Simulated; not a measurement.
**Where N_O puts its levels in the gap of ZrO2 (Pca2_1)**

Charge states of N_O in ZrO2 (Pca2_1), set against the band edges. Model: a cell of 96 host atoms with 1 O taken out and 1 N put in.

Main program and level: unnamed code; place-levels on PBEsol runs: charge-transition levels and formation energies with image-charge correction and potential alignment at the atomic sites; PAW set soft_1.

**1. Set-up**

The cell holds 96 atoms: 32 Zr, 63 O and 1 N. Cell: a = 10.514 Å, b = 11.386 Å, c = 10.141 Å, α = 90.0°, β = 90.0°, γ = 62.5°. It derives from ZrO2 (space group Pca2_1). Nearest the centre at fractional (0.549, 0.535, 0.554): N93 at 0.00 Å, Zr79 at 2.03 Å, Zr77 at 2.15 Å, Zr4 at 2.15 Å, O91 at 2.53 Å, O42 at 2.72 Å, O90 at 2.72 Å, O48 at 2.81 Å.

Known beforehand: the electronic dielectric constant, (5.41, 5.73, 5.43), and the static one, (22.67, 29.02, 27.41), computed on the host (DFPT, PBEsol).

The cell's shortest repeat is 10.1 Å.

**2. What was run first**

A transition level is the Fermi level at which two charge states cost the same, so each charge needs its own total energy, at its own relaxed structure.

Each atom starts 0.05 Å or so off its site in a random direction. Forces are taken at one point at (¼, ¼, ¼). The cell holds 1 electron more than the neutral one, with a uniform background that keeps it neutral on the whole.

The sampling was tested on the host first: at the k-points planned (1x1x1 shifted 0.25 0.25 0.25) its energy lies 0.000 eV an atom from the dense-mesh value, under the bound of 0.02 eV set for this test; that bounds the host's error, not the defect's.

One of the inputs; charge, spin and start change from state to state.

qm1.relax/input.yaml

```yaml
crystal:
  lattice:
    - [5.25687232, 0.0, 0.0]
    - [5.25687232, 10.1001496, 0.0]
    - [0.0, 0.0, 5.07055471]
  atoms:
    - { symbol: Zr, position: [0.16486166, 0.86641349, 0.74732522] }
    - { symbol: Zr, position: [0.66486166, 0.36641349, 0.74732522] }
    - { symbol: Zr, position: [0.39768863, 0.13358651, 0.74732522] }
    - { symbol: Zr, position: [0.89768863, 0.63358651, 0.74732522] }
    - { symbol: Zr, position: [0.33513834, 0.63358651, 0.24732522] }
    - { symbol: Zr, position: [0.83513834, 0.13358651, 0.24732522] }
    - { symbol: Zr, position: [0.10231137, 0.36641349, 0.24732522] }
    - { symbol: Zr, position: [0.60231137, 0.86641349, 0.24732522] }
    - { symbol: O, position: [0.500915, 0.73094175, 0.50007719] }
    - { symbol: O, position: [1.000915, 0.23094175, 0.50007719] }
    - { symbol: O, position: [0.40211746, 0.96502243, 0.60859858] }
    - { symbol: O, position: [0.90211746, 0.46502243, 0.60859858] }
    - { symbol: O, position: [0.33216231, 0.53497757, 0.60859858] }
    - { symbol: O, position: [0.83216231, 0.03497757, 0.60859858] }
    - { symbol: O, position: [0.4627985, 0.26905825, 0.50007719] }
    - { symbol: O, position: [0.9627985, 0.76905825, 0.50007719] }
    - { symbol: O, position: [0.16783769, 0.96502243, 0.10859858] }
    - { symbol: O, position: [0.66783769, 0.46502243, 0.10859858] }
    - { symbol: O, position: [-0.000915, 0.76905825, 7.719e-05] }
    - { symbol: O, position: [0.499085, 0.26905825, 7.719e-05] }
    - { symbol: O, position: [0.09788254, 0.53497757, 0.10859858] }
    - { symbol: O, position: [0.59788254, 0.03497757, 0.10859858] }
    - { symbol: O, position: [0.0372015, 0.23094175, 7.719e-05] }
    - { symbol: O, position: [0.5372015, 0.73094175, 7.719e-05] }
  supercell: [2, 1, 2]
  defects: [{ substitution: { at: 92, symbol: "N" } }]
total_charge: -1
basis:
  ecutwfc: 420
  xc_grid: 2
hamiltonian:
  xc: pbesol
  pseudopotentials: { kind: paw, paw: { folder: soft_1 }, xc_functional: pbe }
kpoints:
  mp_grid: { grid: [1, 1, 1], shift: [0.25, 0.25, 0.25] }
scf:
  occupations: { method: fixed }
  max_iter: 100
output:
  forces: true
  charged_corrections:
    epsilon: [5.41, 5.73, 5.43]
    static_epsilon: [22.67, 29.02, 27.41]
relax:
  f_tol: 0.02
  max_steps: 80
  random_displacement: { amplitude: 0.05, seed: 165 }
checkpoint:
  write: "../qm1.relax.run"
  compress: false
  write_wavefunctions: true
  write_every: 100000
```

On the command line:

```
$ dft run input.yaml --threads 8 --pin off --max-ram 22609MiB --backend cpu --events-out ev --progress --plain --runs-dir out
```

Defect states can disperse in a cell of this size, so the energy is taken again at a 2×2×2 shifted mesh, on the relaxed structure.

The run of this state that the levels use, under PBEsol:

qm1.point/input.yaml

```yaml
crystal:
  checkpoint: "../qm1.relax.run"
  host: checkpoint
total_charge: -1
basis:
  ecutwfc: 420
  xc_grid: 2
hamiltonian:
  xc: pbesol
  pseudopotentials: { kind: paw, paw: { folder: soft_1 }, xc_functional: pbe }
kpoints:
  mp_grid: { grid: [2, 2, 2], shift: [0.5, 0.5, 0.5] }
scf:
  occupations: { method: fermi_dirac, width: 0.01 }
  max_iter: 100
output:
  forces: true
  eigenvalues: true
  charged_corrections:
    epsilon: [5.41, 5.73, 5.43]
    static_epsilon: [22.67, 29.02, 27.41]
    defect_position: [0.548941, 0.534978, 0.554299]
  eigenstates: { localisation: true }
  populations: true
  band_densities: [{ bands: [v1, v1] }, { bands: [c1, c1] }]
  write_density: true
  write_potential: true
  volumetric_format: npy
  elf: true
checkpoint:
  read: "../qm1.relax.run"
  write: "../qm1.point.run"
  compress: false
  write_wavefunctions: false
  write_every: 100000
```

Relaxations under PBEsol at one point at (¼, ¼, ¼); times on 8 threads of Arm Neoverse V2, shared host:

| charge | moment (μB) | occupations | outcome | steps | largest displacement against the far atoms (Å) | time |
| --- | --- | --- | --- | --- | --- | --- |
| −1 | 0 | fixed | converged | 6 | 0.07 | 97 s |
| 0 | 1 | fixed | converged | 7 | 0.07 | 4.1 min |

Single points under PBEsol at a 2×2×2 shifted mesh; times on 8 threads of Arm Neoverse V2, shared host:

| charge | moment (μB) | occupations | outcome | time |
| --- | --- | --- | --- | --- |
| −1 | 0 | fermi-dirac | converged | 1.8 min |
| 0 | 1 | fermi-dirac | converged | 4.7 min |

Distances (Å) from N93 to the nearest atoms after relaxation with PBEsol:

| charge | moment (μB) | 1. | 2. | 3. | 4. | 5. | 6. |
| --- | --- | --- | --- | --- | --- | --- | --- |
| −1 | 0 | Zr 2.00 | Zr 2.07 | Zr 2.08 | O 2.59 | O 2.74 | O 2.78 |
| 0 | 1 | Zr 2.10 | Zr 2.18 | Zr 2.19 | O 2.58 | O 2.66 | O 2.74 |

**3. place-levels, PBEsol**

A charged cell interacts with its images and the background, and its potential has another zero than the host's. place-levels removes the first by a point-charge model, screened by the static dielectric constant since the ions have relaxed around the charge, and the second by comparing potentials at atoms far from the defect.

The host is a run of the defect-free crystal in the same cutoffs, grids and k-points, so that basis and sampling errors cancel in part in the differences. Its band edges come from a run of the primitive cell that searches the zone for them. The host is run in a cell of 24 atoms on a matching mesh. Chemical potentials are energies per atom of O (O2 molecule) and N (N2 molecule), run with the same functional and cutoff.

levels.point.yaml

```yaml
host:
  run: host.point.run
  levels_from: { run: edges.point.run }
states: [qm1.point.run, q0_M1.point.run]
geometry_from:
  qm1.point.run: qm1.relax.run
  q0_M1.point.run: q0_M1.relax.run
  host.point.run: host.relax.run
chemical_potentials:
  O:
    energy: -558.291301
    dataset: <sha256 of the dataset>
  "N":
    energy: -378.476431
    dataset: "<sha256 of the dataset>"
epsilon: [5.41, 5.73, 5.43]
static_epsilon: [22.67, 29.02, 27.41]
vertical:
  - { from: qm1.point.run, to: qm1.point_neutral.run }
```

On the command line:

```
$ dft place-levels levels.point.yaml -- --threads 8 --pin off --max-ram 22609MiB
```

Numbers of over 12 decimals in the logs are rounded to 6 here.

The log of the run:

```text
(0/-1) 1.032 eV above the valence edge, 2.831 eV under the conduction edge
formation energy of charge 0: +5.296 eV with the Fermi level at the valence edge
formation energy of charge -1: +6.328 eV with the Fermi level at the valence edge
vertical -1 to 0: no energy, since no alignment is typed
  the change from vertical[0].from (qm1.point.run) to vertical[0].to (qm1.point_neutral.run): by its potential at epsilon [5.41, 5.73, 5.43] it stands at 0.557 0.521 0.547, with an rms radius of about 2.3 Å (1.6 1.3 1.2 Å across the planes of the cell's [...]
  edges by pbesol of host.levels_from (edges.point.run), its mesh sampled to repeats of 26.28 Å (the valence edge +0.123 eV and the conduction edge -0.031 eV from those of the host's own run), gap 3.863 eV; the host is sampled to repeats of 22.77 Å
  the defect's cells are sampled to repeats of 22.77 Å, like sampling
  charge 0: +0.000 eV for its dipole among its images, +0.002 omitted
  charge -1: -167986.7673 eV with its correction of +0.065 eV, at epsilon [22.67, 29.02, 27.41], aligned at sites: +0.0116 eV, mean over 49 atomic sites at or beyond 5.07 Å from the defect at [0.5489, 0.5350, 0.5543], with +0.000000 for the charge's moments [...]
```

Run time: 0.25 s. Hardware: 8 threads of Arm Neoverse V2, shared host.

Under PBEsol the gap is 3.86 eV, (0/−1) 1.03 eV.

Levels between the charges placed, in eV above the valence top:

|  | gap (eV) | (0/−1) |
| --- | --- | --- |
| PBEsol | 3.86 | 1.03 |

Corrections by state:

| charge | moment (μB) | image terms and alignment (eV) | band filling (eV) | ε used | over the lowest of its charge, as the program ranks them, band filling apart (eV) |
| --- | --- | --- | --- | --- | --- |
| 0 | 1.0 | 0.000 | - | - | 0.000 |
| −1 | 0.0 | 0.065 | - | principal values (22.67, 27.41, 29.02) | 0.000 |

The charged structures listed were also run neutral, and place-levels reads from each pair, by the potential or the spins, how wide the charge is by which they differ; that can be the carrier of either run.

| charge | rms radius (Å) | spread where it is widest against the cell (Å) | wide from (Å) | reading |
| --- | --- | --- | --- | --- |
| −1 | 2.3 | 1.57 | 1.62 | narrow |

The neutral runs of these pairs need not share the spin of the lowest neutral state, and very wide values only mean spread over the cell.

The host's formation energy from the elements is -3.504 eV per atom; it sets how far the chemical potentials can move.

Limit set by the element alone; other compounds of these elements are not counted. Chemical potentials from the elements' reference states: O 0.00 eV, Zr -10.51 eV, N 0.00 eV. Formation energies (O-rich), with the Fermi level at the valence top and at the conduction bottom (gap 3.86 eV):

| charge | at valence top (eV) | at conduction bottom (eV) | correction included (eV) |
| --- | --- | --- | --- |
| 0 | 5.30 | 5.30 | 0.00 |
| −1 | 6.33 | 2.47 | 0.07 |

Fermi level (eV), lowest formation energy (eV) and a bar from the least value:
```
     0.00       5.30 ##############################
     0.35       5.30 ##############################
     0.70       5.30 ##############################
     1.05       5.28 ##############################
     1.40       4.92 ##########################
     1.75       4.57 ######################
     2.11       4.22 ###################
     2.46       3.87 ###############
     2.81       3.52 ###########
     3.16       3.17 #######
     3.51       2.82 ####
     3.86       2.47
```

Limit set by the element alone; other compounds of these elements are not counted. Chemical potentials from the elements' reference states: Zr 0.00 eV, O -5.26 eV, N 0.00 eV. Formation energy by charge state (Zr-rich; gap 3.86 eV):

| charge | at valence top (eV) | at conduction bottom (eV) | correction included (eV) |
| --- | --- | --- | --- |
| 0 | 0.04 | 0.04 | 0.00 |
| −1 | 1.07 | -2.79 | 0.07 |

Fermi level (eV), lowest formation energy (eV) and a bar from the least value:
```
     0.00       0.04 ##############################
     0.35       0.04 ##############################
     0.70       0.04 ##############################
     1.05       0.02 ##############################
     1.40      -0.33 ##########################
     1.75      -0.68 ######################
     2.11      -1.04 ###################
     2.46      -1.39 ###############
     2.81      -1.74 ###########
     3.16      -2.09 #######
     3.51      -2.44 ####
     3.86      -2.79
```

**4. Effect of the sampling**

The relaxations' own energies give the levels at their sampling, for comparison.

levels.relax_mesh.yaml

```yaml
host:
  run: host.relax.run
  levels_from: { run: edges.relax.run }
states: [qm1.relax.run, q0_M1.relax.run]
chemical_potentials:
  O:
    energy: -558.291301
    dataset: <sha256 of the dataset>
  "N":
    energy: -378.476431
    dataset: "<sha256 of the dataset>"
```

On the command line:

```
$ dft place-levels levels.relax_mesh.yaml -- --threads 8 --pin off --max-ram 22609MiB
```

The log of the run:

```text
(0/-1) 1.039 eV above the valence edge, 2.824 eV under the conduction edge
formation energy of charge 0: +5.291 eV with the Fermi level at the valence edge
formation energy of charge -1: +6.330 eV with the Fermi level at the valence edge
  edges by pbesol of host.levels_from (edges.relax.run), its mesh sampled to repeats of 26.28 Å (the valence edge +0.122 eV and the conduction edge -0.041 eV from those of the host's own run), gap 3.863 eV; the host is sampled to repeats of 11.39 Å
[... the lines on each state left out ...]
```

It took 0.1 s on 8 threads.

Levels between neighbouring charges, in eV above the valence top:

|  | gap (eV) | (0/−1) |
| --- | --- | --- |
| one point at (¼, ¼, ¼) | 3.86 | 1.04 |
| a 2×2×2 shifted mesh | 3.86 | 1.03 |

Going from one point at (¼, ¼, ¼) to a 2×2×2 shifted mesh moves the levels that carry no band-filling term by up to 0.01 eV and formation energies against the elements by up to 0.01 eV.

**5. Placing the levels, r2SCAN**

r2SCAN on the same structure is run to see how far the result rests on the functional, though not on the errors that semilocal functionals share; the sampling changes too, to one point at (¼, ¼, ¼), so differences hold both changes.

qm1.r2scan/input.yaml

```yaml
crystal:
  checkpoint: "../qm1.relax.run"
  host: checkpoint
total_charge: -1
basis:
  ecutwfc: 500
  xc_grid: 2
hamiltonian:
  xc: r2scan
  pseudopotentials: { kind: paw, paw: { folder: soft_1 } }
kpoints:
  mp_grid: { grid: [1, 1, 1], shift: [0.25, 0.25, 0.25] }
scf:
  occupations: { method: fermi_dirac, width: 0.01 }
  max_iter: 100
output:
  forces: true
  eigenvalues: true
  charged_corrections:
    epsilon: [5.41, 5.73, 5.43]
    static_epsilon: [22.67, 29.02, 27.41]
    defect_position: [0.548941, 0.534978, 0.554299]
checkpoint:
  write: "../qm1.r2scan.run"
  compress: false
  write_wavefunctions: false
  write_every: 100000
```

It took 42 s on 8 threads; peak memory 3.6 GiB; 5.4 min of CPU time.

levels.r2scan.yaml

```yaml
host:
  run: host.r2scan.run
  levels_from: { run: edges.r2scan.run }
states: [qm1.r2scan.run, q0_M1.r2scan.run]
geometry_from:
  qm1.r2scan.run: qm1.relax.run
  q0_M1.r2scan.run: q0_M1.relax.run
  host.r2scan.run: host.relax.run
chemical_potentials:
  O:
    energy: -565.989614
    dataset: <sha256 of the dataset>
  "N":
    energy: -384.814403
    dataset: "<sha256 of the dataset>"
```

On the command line:

```
$ dft place-levels levels.r2scan.yaml -- --threads 8 --pin off --max-ram 22609MiB
```

The log of the run:

```text
(0/-1) 1.488 eV above the valence edge, 2.952 eV under the conduction edge
formation energy of charge 0: +5.329 eV with the Fermi level at the valence edge
formation energy of charge -1: +6.817 eV with the Fermi level at the valence edge
  edges by r2scan of host.levels_from (edges.r2scan.run), its mesh sampled to repeats of 26.28 Å (the valence edge +0.119 eV and the conduction edge -0.039 eV from those of the host's own run), gap 4.440 eV; the host is sampled to repeats of 11.39 Å
[... the lines on each state left out ...]
```

It took 0.16 s on 8 threads.

Under r2SCAN the gap is 4.44 eV, (0/−1) 1.49 eV.

**6. Cost and result**

Levels between neighbouring charges, in eV above each run's own valence top:

|  | gap (eV) | (0/−1) | CPU time a state at this stage (restarts are quicker than cold starts) |
| --- | --- | --- | --- |
| PBEsol, 2×2×2 shifted mesh | 3.86 | 1.03 | 24 min |
| r2SCAN on PBEsol structures, (¼, ¼, ¼) | 4.44 | 1.49 | 9.5 min |

**7. Summary of results**

```
gap of the host                                                          : 3.86 eV (PBEsol)
level (0/minus 1)                                                        : 1.03 eV above the valence top
lowest of the charges placed, just above the valence top (0.02 eV)       : 0
lowest of the charges placed, just below the conduction bottom (0.02 eV) : −1
lowest formation energy at mid-gap of the charges run, O-rich            : 4.40 eV
lowest formation energy at mid-gap of the charges run, Zr-rich           : -0.86 eV
```

**Reading.** Of the charges placed (−1 and 0), the lowest changes at 1.03 eV (0/−1) above the valence top, in a gap of 3.86 eV. Charges above 0 and below −1 were not placed, so these runs say nothing of levels that involve them. States placed: 0 at 1 μB; −1 at 0 μB. Other spin states or structures, where not listed, weren't placed. N is taken at its element; compounds, which aren't counted here, bound the chemical potentials and would shift these formation energies. Going from one point at (¼, ¼, ¼) to a 2×2×2 shifted mesh moves the levels that carry no band-filling term by up to 0.01 eV and formation energies against the elements by up to 0.01 eV. Keep in mind: PBEsol makes the gap too small and tends to spread out bound carriers; where a gas molecule sets a chemical potential or the host's formation energy, its binding is uncorrected.

[Logs are printed without paths, hosts, clocks, repeated set-up lines and the standing remarks that a program may print on its own settings, such as how far it seeks lower states.]

[Hosts, paths, dates, database ids (printed as entryN), source tags and the programs' standing remarks are cut or masked in the printed files.]

[Where a table of states has a column of steps, it counts the stored structures, which are thinned; the runs took as many ionic steps or more.]

[A defect's name tells the site on which it was built; relaxed atoms can leave that site.]

[For some hosts the program warned that the k-mesh of the response run may be too coarse for force constants and the static dielectric constant; such warnings are not shown here.]
